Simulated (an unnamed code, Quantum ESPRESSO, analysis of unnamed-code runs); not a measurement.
# Calculated records

### A hop of Na in Na2WO4 (Fd-3m), charge −1 (Quantum ESPRESSO)

The cell holds 55 atoms: 15 Na, 8 W and 32 O. Its edges and angles: a = 9.109 Å, b = 9.109 Å, c = 9.109 Å, α = 90.0°, β = 90.0°, γ = 90.0°. It derives from Na2WO4 (space group Fd-3m). Nearest the centre at fractional (0.000, 0.375, 0.500): Na1 at 1.47 Å, O38 at 1.86 Å, O28 at 1.87 Å, Na8 at 2.69 Å, Na13 at 2.70 Å, O42 at 2.83 Å, O48 at 2.90 Å, O27 at 2.95 Å. The cell carries charge −1.

- method: Quantum ESPRESSO plane-wave DFT, PBEsol, GBRV 1.5 PBEsol potentials; relaxation of all atoms of a defect supercell at fixed charge in a uniform background (and 1 further level or step)
- program: Quantum ESPRESSO 7.5
- settings of one run: cutoff 544.228 eV, 224 bands, valence O: 6.0, Na: 9.0, W: 14.0 e, potential kinds O: us, Na: us, W: us, k points one point (1/4, 1/4, 1/4)
- cost: 3 runs, 58 min in all on 16 MPI ranks of Arm Neoverse N1, shared host (the runs of this entry)
- notes: The cell carries charge −1 in a uniform background. The program’s warnings: negative rho. What this leaves open: one k-point off the zone centre stands for the whole zone; spin–orbit coupling, which can matter with heavy atoms, is left out.
- barrier forward: 0.56 eV
- barrier backward: 0.56 eV
- end less start: 0.00 eV
- hop length: 2.95 Å
- band iterations, as the log counts them: 5

The top of the band lies 0.56 eV above the start and 0.56 eV above the end, which are alike in energy and neighbours. With an assumed prefactor of 1e13 per second it gives one hop a second along this one path at about 220 K; whether such hops link up through the crystal wasn't checked.

[Hosts, paths, dates, database ids (printed as entryN), source tags and the programs' standing remarks are cut or masked in the printed files.]
